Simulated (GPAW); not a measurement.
Two runs on Cs3Bi (Fm-3m).

```
Cs Bi
1.0
     0.00000    4.69659    4.69659
     4.69659    0.00000    4.69659
     4.69659    4.69659    0.00000
Cs Bi
3 1
Direct
  0.25000 0.25000 0.25000
  0.75000 0.75000 0.75000
  0.50000 0.50000 0.50000
  0.00000 0.00000 0.00000
```

The cell and positions are those that the Materials Project relaxed with its own functionals (PBE, PBE+U or r2SCAN), kept fixed. Spin-orbit coupling is left out unless a run names it.

The first (GPAW, G0W0 on LDA, PAW, 2×2×2 mesh, 218 bands, screening to 60 eV, Godby-Needs plasmon pole) moved the gap on the mesh from 0.12 eV to 0.80 eV.

Question: What gap does the second give (GPAW, one-shot HSE06 on LDA, PAW, 2×2×2 mesh, static)?

0.89 eV, that is +0.09 eV from the first. A hybrid holds a fixed share of exchange, and no screening is computed.

The 2×2×2 mesh is coarse for this cell, which bears on the long-range parts of exchange and screening.

Wall times in the study that this comes from, which may hold more runs than are used here (GPAW, Cs3Bi, 4 atoms, cutoff 450 eV), on shared hosts:

| run | level | k-mesh | bands | screening cutoff | frequencies | hardware | wall time |
| --- | --- | --- | --- | --- | --- | --- | --- |
| SCF | LDA | 4×4×4 | – | – | – | 4 MPI ranks of Arm Neoverse V2 | 11 s |
| states at fixed density | LDA | 2×2×2 | 480 | – | – | 3 MPI ranks of Arm Neoverse V2 | 74 s |
| G0W0 | LDA | 2×2×2 | 218 | 60 eV | plasmon pole | 4 MPI ranks of Arm Neoverse V2 | 24 s |
| hybrid levels | HSE06 on LDA | 2×2×2 | – | – | – | 4 MPI ranks of Arm Neoverse V2 | 2.9 s |

Each time is that of one step. Some steps read the files of earlier runs, which need not all be listed here.

[Paths, hosts, dates, memory and timing lines, banners, echoed tables and standing remarks are left out of the program output.]

[Logs are printed without paths, hosts, clocks, repeated set-up lines and the standing remarks that a program may print on its own settings, such as how far it seeks lower states.]

[Runs of the session that timed out or met a known fault of the program may be left out.]

[Hosts, paths, dates, database ids (printed as entryN), source tags and the programs' standing remarks are cut or masked in the printed files.]
